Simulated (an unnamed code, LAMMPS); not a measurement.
# Glassy 69SiO2-19Al2O3-6SrO-6Li2O (mol %) (106 atoms): a short ab initio trajectory

Wanted: a short trajectory of glassy 69SiO2-19Al2O3-6SrO-6Li2O (mol %) (106 atoms) with its pair distributions.

Program: the unnamed code. Level of theory: Kohn-Sham DFT, revPBE, PAW (set soft_2), plane waves. Results are calculated unless marked as measured.

Most raw output is cut from this account.

## Step 1: Set-up

The cell holds 106 atoms: 22 Si, 12 Al, 2 Sr, 4 Li and 66 O. Its edges and angles: a = 10.840 Å, b = 10.840 Å, c = 10.840 Å, α = 90.0°, β = 90.0°, γ = 90.0°. 106 atoms (22 Si, 12 Al, 2 Sr, 4 Li, 66 O) placed at random at 2.87 g/cm³, melted at 4000 K for 10 ps at fixed volume with the Morse and Coulomb pair potential with partial charges (Pedone, Malavasi, Menziani, Cormack and Segre, J. Phys. Chem. B 110, 11780 (2006)). Quenched from 4000 K to 300 K at 50 K/ps and fixed volume, held 5 ps.

Before any run, some limits are plain. The quench rate of 50 K/ps is orders of magnitude faster than experiment, which tends to freeze in extra defects. The starting topology of bonds comes from the classical model, and needn't be the one that DFT or experiment would give. Sampling is at Γ alone, for a cell whose shortest periodic width is 11 Å.

## Step 2: Making the structure

A classical potential supplies the starting structure, since it reaches far longer times than DFT.

This step: classical MD, Morse and Coulomb pair potential with partial charges (Pedone, Malavasi, Menziani, Cormack and Segre, J. Phys. Chem. B 110, 11780 (2006)) (LAMMPS 22 Jul 2025 - Update 4).

Input file in.lmp:

```
# melt-quench of Si22Al12Sr2Li4O66
units metal
atom_style charge
boundary p p p
region box block 0 10.8397 0 10.8397 0 10.8397
create_box 5 box
mass 1 28.0850   # Si
mass 2 26.9815   # Al
mass 3 87.6200   # Sr
mass 4 6.9400   # Li
mass 5 15.9990   # O
create_atoms 1 random 22 341389 NULL overlap 1.5 maxtry 2000
create_atoms 2 random 12 341396 NULL overlap 1.5 maxtry 2000
create_atoms 3 random 2 341403 NULL overlap 1.5 maxtry 2000
create_atoms 4 random 4 341410 NULL overlap 1.5 maxtry 2000
create_atoms 5 random 66 341417 NULL overlap 1.5 maxtry 2000
pair_style hybrid/overlay pedone 5.5 coul/long 8.0
pair_coeff * * coul/long
pair_coeff 1 5 pedone 0.340554 2.006700 2.100000 1   # Si-O
pair_coeff 2 5 pedone 0.361581 1.900442 2.164818 0.9   # Al-O
pair_coeff 3 5 pedone 0.019623 1.886000 3.328330 3   # Sr-O
pair_coeff 4 5 pedone 0.001114 3.429506 2.681360 1   # Li-O
pair_coeff 5 5 pedone 0.042395 1.379316 3.618701 22   # O-O
set type 1 charge 2.4
set type 2 charge 1.8
set type 3 charge 1.2
set type 4 charge 0.6
set type 5 charge -1.2
kspace_style pppm 1.0e-4
neigh_modify delay 0 every 1 check yes
thermo_style custom step time temp pe press density
thermo_modify norm yes
timestep 0.002
thermo 100
# [... 15 lines left out ...]
fix md all nvt temp 4000 300 0.2
run 37000 post no
unfix md
thermo 1250
fix md all nvt temp 300 300 0.2
run 2500 post no
unfix md
write_dump all custom glass.dump id type xs ys zs modify sort id
```

Launch:

```sh
$ lmp -in in.lmp -log none -nocite
```

## Step 3: Dynamics at 600 K

A Nosé–Hoover thermostat steers the temperature while disturbing the dynamics little. The time step is 1.0 fs.

Input file input.yaml:

```yaml
crystal:
  lattice:
    - [10.8397, 0.0, 0.0]
    - [0.0, 10.8397, 0.0]
    - [0.0, 0.0, 10.8397]
  atoms:
    - { symbol: Si, position: [0.90312, 0.94763, 0.67871] }
    - { symbol: Si, position: [0.61895, 0.7652, 0.51069] }
    - { symbol: Si, position: [0.73772, 0.16161, 0.58421] }
    - { symbol: Si, position: [0.77252, 0.44773, 0.63253] }
    - { symbol: Si, position: [0.00156, 0.82511, 0.05768] }
    - { symbol: Si, position: [0.94204, 0.38662, 0.29629] }
    - { symbol: Si, position: [0.41325, 0.26684, 0.93473] }
    - { symbol: Si, position: [0.21236, 0.76637, 0.86394] }
    - { symbol: Si, position: [0.77793, 0.01047, 0.03002] }
    - { symbol: Si, position: [0.47165, 0.41428, 0.61296] }
    - { symbol: Si, position: [0.48389, 0.72582, 0.94276] }
    - { symbol: Si, position: [0.2805, 0.56957, 0.14302] }
    - { symbol: Si, position: [0.05454, 0.43082, 0.03017] }
    - { symbol: Si, position: [0.39456, 0.90052, 0.59455] }
    - { symbol: Si, position: [0.62741, 0.79921, 0.17641] }
    - { symbol: Si, position: [0.11639, 0.41599, 0.52812] }
    - { symbol: Si, position: [0.26474, 0.62528, 0.63363] }
    - { symbol: Si, position: [0.60042, 0.49849, 0.37815] }
    - { symbol: Si, position: [0.8027, 0.54056, 0.91542] }
    - { symbol: Si, position: [0.75142, 0.16451, 0.30723] }
    - { symbol: Si, position: [0.24228, 0.0936, 0.0874] }
    - { symbol: Si, position: [0.87039, 0.66036, 0.24852] }
    - { symbol: Al, position: [0.37187, 0.1375, 0.67085] }
    - { symbol: Al, position: [0.86044, 0.9488, 0.43122] }
    - { symbol: Al, position: [0.5721, 0.03654, 0.81429] }
    - { symbol: Al, position: [0.70745, 0.78132, 0.79071] }
    - { symbol: Al, position: [0.53482, 0.30856, 0.17801] }
    - { symbol: Al, position: [0.33862, 0.84716, 0.21788] }
    - { symbol: Al, position: [0.14297, 0.0263, 0.82414] }
    - { symbol: Al, position: [0.54447, 0.5159, 0.04536] }
    - { symbol: Al, position: [0.11301, 0.97527, 0.28282] }
    - { symbol: Al, position: [0.90972, 0.69407, 0.52966] }
    - { symbol: Al, position: [0.1792, 0.30744, 0.79783] }
    - { symbol: Al, position: [0.34264, 0.37595, 0.36351] }
    - { symbol: Sr, position: [0.47122, 0.05798, 0.36176] }
    - { symbol: Sr, position: [0.84327, 0.25655, 0.89034] }
    - { symbol: Li, position: [0.19901, 0.73086, 0.39665] }
    - { symbol: Li, position: [0.14538, 0.0241, 0.52571] }
    - { symbol: Li, position: [0.33826, 0.53075, 0.86302] }
    - { symbol: Li, position: [0.00551, 0.18071, 0.15826] }
    - { symbol: O, position: [0.93376, 0.48513, 0.96811] }
    - { symbol: O, position: [0.60986, 0.43344, 0.64433] }
    - { symbol: O, position: [0.84399, 0.56526, 0.58838] }
    - { symbol: O, position: [0.85918, 0.13492, 0.07948] }
    - { symbol: O, position: [0.40768, 0.26294, 0.268] }
    - { symbol: O, position: [0.01343, 0.40512, 0.4213] }
    - { symbol: O, position: [0.08966, 0.32731, 0.92572] }
    - { symbol: O, position: [0.65306, 0.1187, 0.68837] }
    - { symbol: O, position: [0.55167, 0.71481, 0.06921] }
    - { symbol: O, position: [0.67196, 0.17869, 0.44898] }
    - { symbol: O, position: [0.8335, 0.04713, 0.56924] }
    - { symbol: O, position: [0.15878, 0.57412, 0.5399] }
    - { symbol: O, position: [0.68726, 0.91435, 0.11079] }
    - { symbol: O, position: [0.2442, 0.88638, 0.33546] }
    - { symbol: O, position: [0.16303, 0.10943, 0.2092] }
    - { symbol: O, position: [0.79676, 0.46126, 0.78431] }
    - { symbol: O, position: [0.32752, 0.76375, 0.59481] }
    - { symbol: O, position: [0.50732, 0.59075, 0.87878] }
    - { symbol: O, position: [0.69, 0.06429, 0.92809] }
    - { symbol: O, position: [0.34491, 0.74807, 0.9305] }
    - { symbol: O, position: [0.50574, 0.83815, 0.2587] }
    - { symbol: O, position: [0.75576, 0.81345, 0.47992] }
    - { symbol: O, position: [0.5177, 0.87425, 0.50898] }
    - { symbol: O, position: [0.94968, 0.82446, 0.6039] }
    - { symbol: O, position: [0.3308, 0.35585, 0.85409] }
    - { symbol: O, position: [0.19768, 0.88886, 0.78372] }
    - { symbol: O, position: [0.70278, 0.50168, 0.0208] }
    - { symbol: O, position: [0.51606, 0.32877, 0.01753] }
    - { symbol: O, position: [0.3258, 0.02593, 0.55054] }
    - { symbol: O, position: [0.22912, 0.35642, 0.47441] }
    - { symbol: O, position: [0.16386, 0.52255, 0.06503] }
    - { symbol: O, position: [0.42682, 0.27736, 0.62188] }
    - { symbol: O, position: [0.80458, 0.29388, 0.61979] }
    - { symbol: O, position: [0.56858, 0.82797, 0.87242] }
    - { symbol: O, position: [0.72736, 0.71797, 0.24159] }
    - { symbol: O, position: [0.44935, 0.97121, 0.71295] }
    - { symbol: O, position: [0.37038, 0.52134, 0.64351] }
    - { symbol: O, position: [0.28616, 0.70667, 0.17331] }
    [... 22 atom lines left out ...]
    - { symbol: O, position: [0.89714, 0.91386, 0.00182] }
    - { symbol: O, position: [0.87211, 0.25314, 0.30363] }
    - { symbol: O, position: [0.93622, 0.70815, 0.12939] }
    - { symbol: O, position: [0.09334, 0.77837, 0.95611] }
    - { symbol: O, position: [0.20842, 0.65308, 0.7673] }
    - { symbol: O, position: [0.7901, 0.67606, 0.87744] }
kpoints:
  mp_grid: { grid: [1, 1, 1] }
hamiltonian:
  xc: revpbe
scf:
  occupations: { method: fermi_dirac, width: 0.025 }
output:
  forces: true
md:
  timestep: 1.0
  n_steps: 200
  ensemble: nvt_nose_hoover
  temperature: 600
  initial_velocities: maxwell_boltzmann
  seed: 5196
```

Launch:

```sh
$ dft run input.yaml --threads 4 --pin off --max-ram 8192MiB --backend cpu --events-out ev --progress --plain --runs-dir out
```

Wall time 24 min (4 threads of Arm Neoverse V2, shared host); peak memory 1.8 GiB.

The program notes that it switched symmetry off.

Rows from the run:

```tsv
time (fs)	T (K)	potential (meV/atom)	conserved (meV/atom)
0.0	600	0.0	0.00
13.0	770	-22.1	-0.05
27.0	607	-2.3	-0.03
40.0	679	-12.5	-0.07
53.0	725	-19.8	-0.06
67.0	641	-11.4	-0.05
80.0	647	-14.4	-0.05
93.0	658	-18.2	-0.09
107.0	640	-18.4	-0.09
120.0	621	-17.9	-0.06
133.0	653	-23.8	-0.07
147.0	599	-18.6	-0.06
160.0	586	-18.1	-0.06
173.0	662	-28.9	-0.11
187.0	569	-17.9	-0.08
200.0	597	-22.1	-0.08
```

Mean square displacement from the first frame to the last: Si 0.031 Å², Al 0.056 Å², Sr 0.13 Å², Li 0.77 Å², O 0.075 Å².

The mean square displacement by time lag:

```tsv
time lag (fs)	Al (Å²)	Li (Å²)	O (Å²)	Si (Å²)	Sr (Å²)
1.0	5.1e-5	2.4e-4	1.0e-4	5.9e-5	1.2e-5
9.0	0.00389	0.0194	0.00758	0.00434	9.3e-4
13.0	0.00757	0.0393	0.0144	0.00812	0.00193
21.0	0.0161	0.0939	0.0294	0.0156	0.00492
29.0	0.0235	0.159	0.0426	0.0208	0.00914
38.0	0.0295	0.235	0.0558	0.0245	0.0152
42.0	0.0316	0.267	0.0612	0.0260	0.0183
50.0	0.0354	0.328	0.0702	0.0294	0.0250
58.0	0.0393	0.385	0.0756	0.0324	0.0324
62.0	0.0413	0.411	0.0776	0.0338	0.0363
71.0	0.0459	0.463	0.0823	0.0366	0.0455
79.0	0.0495	0.496	0.0877	0.0384	0.0541
87.0	0.0524	0.515	0.0928	0.0394	0.0629
91.0	0.0535	0.520	0.0948	0.0397	0.0674
100.0	0.0551	0.523	0.0984	0.0407	0.0773
```

Over the second half of 200 fs the temperature averages 619 K with swings of 30 K r.m.s. The conserved energy stays within 0.13 meV/atom, peak to peak. From first frame to last Li has the largest mean square displacement, 0.77 Å² at the end; the farthest move is 1.29 Å. The run spans 0.20 ps, too short for its means to be equilibrium values.

## Step 4: Local order late in the run

The g(r) is a mean over the second half.

Density 2.87 g/cm³, 12.02 Å³ an atom.

Mean of 14 frames. Pair distribution functions g(r), in bins of 0.2 Å:

```tsv
r (Å)	total	O-O	O-Si	O-Al	O-Li	O-Sr	Si-Si
1.50	0.60	0.00	2.32	0.00	0.00	0.00	0.00
1.70	3.12	0.00	8.86	5.71	0.67	0.00	0.00
1.90	0.62	0.00	0.21	3.35	1.98	0.00	0.00
2.10	0.21	0.00	0.00	0.77	2.15	0.00	0.00
2.30	0.17	0.15	0.00	0.19	1.58	0.65	0.00
2.50	0.71	1.45	0.00	0.09	1.25	2.62	0.00
2.70	1.50	3.42	0.01	0.12	0.54	2.77	0.06
2.90	1.19	1.98	0.23	0.26	0.84	1.62	1.43
3.10	1.15	1.07	0.70	0.67	0.71	0.20	3.17
3.30	0.92	0.77	0.82	0.89	0.46	0.84	1.19
3.50	0.95	0.68	1.37	1.06	0.98	0.16	0.32
3.70	0.95	0.56	1.37	1.37	1.10	1.14	0.37
3.90	0.99	0.56	1.61	1.03	1.29	1.25	1.07
4.10	1.15	0.71	1.75	1.29	1.15	1.28	1.90
4.30	1.08	0.70	1.48	1.67	1.09	0.87	1.02
4.50	0.96	0.98	0.87	1.30	1.19	0.61	0.98
4.70	0.91	1.23	0.56	0.80	0.91	1.02	0.70
4.90	0.95	1.34	0.60	0.64	0.99	1.07	0.69
5.10	1.04	1.38	0.75	0.65	0.93	1.30	0.76
5.30	1.06	1.28	0.84	0.77	0.83	1.31	1.37
```

[end of part 1 of 2]

[Logs are printed without paths, hosts, clocks, repeated set-up lines and the standing remarks that a program may print on its own settings, such as how far it seeks lower states.]

[Hosts, paths, dates, database ids (printed as entryN), source tags and the programs' standing remarks are cut or masked in the printed files.]
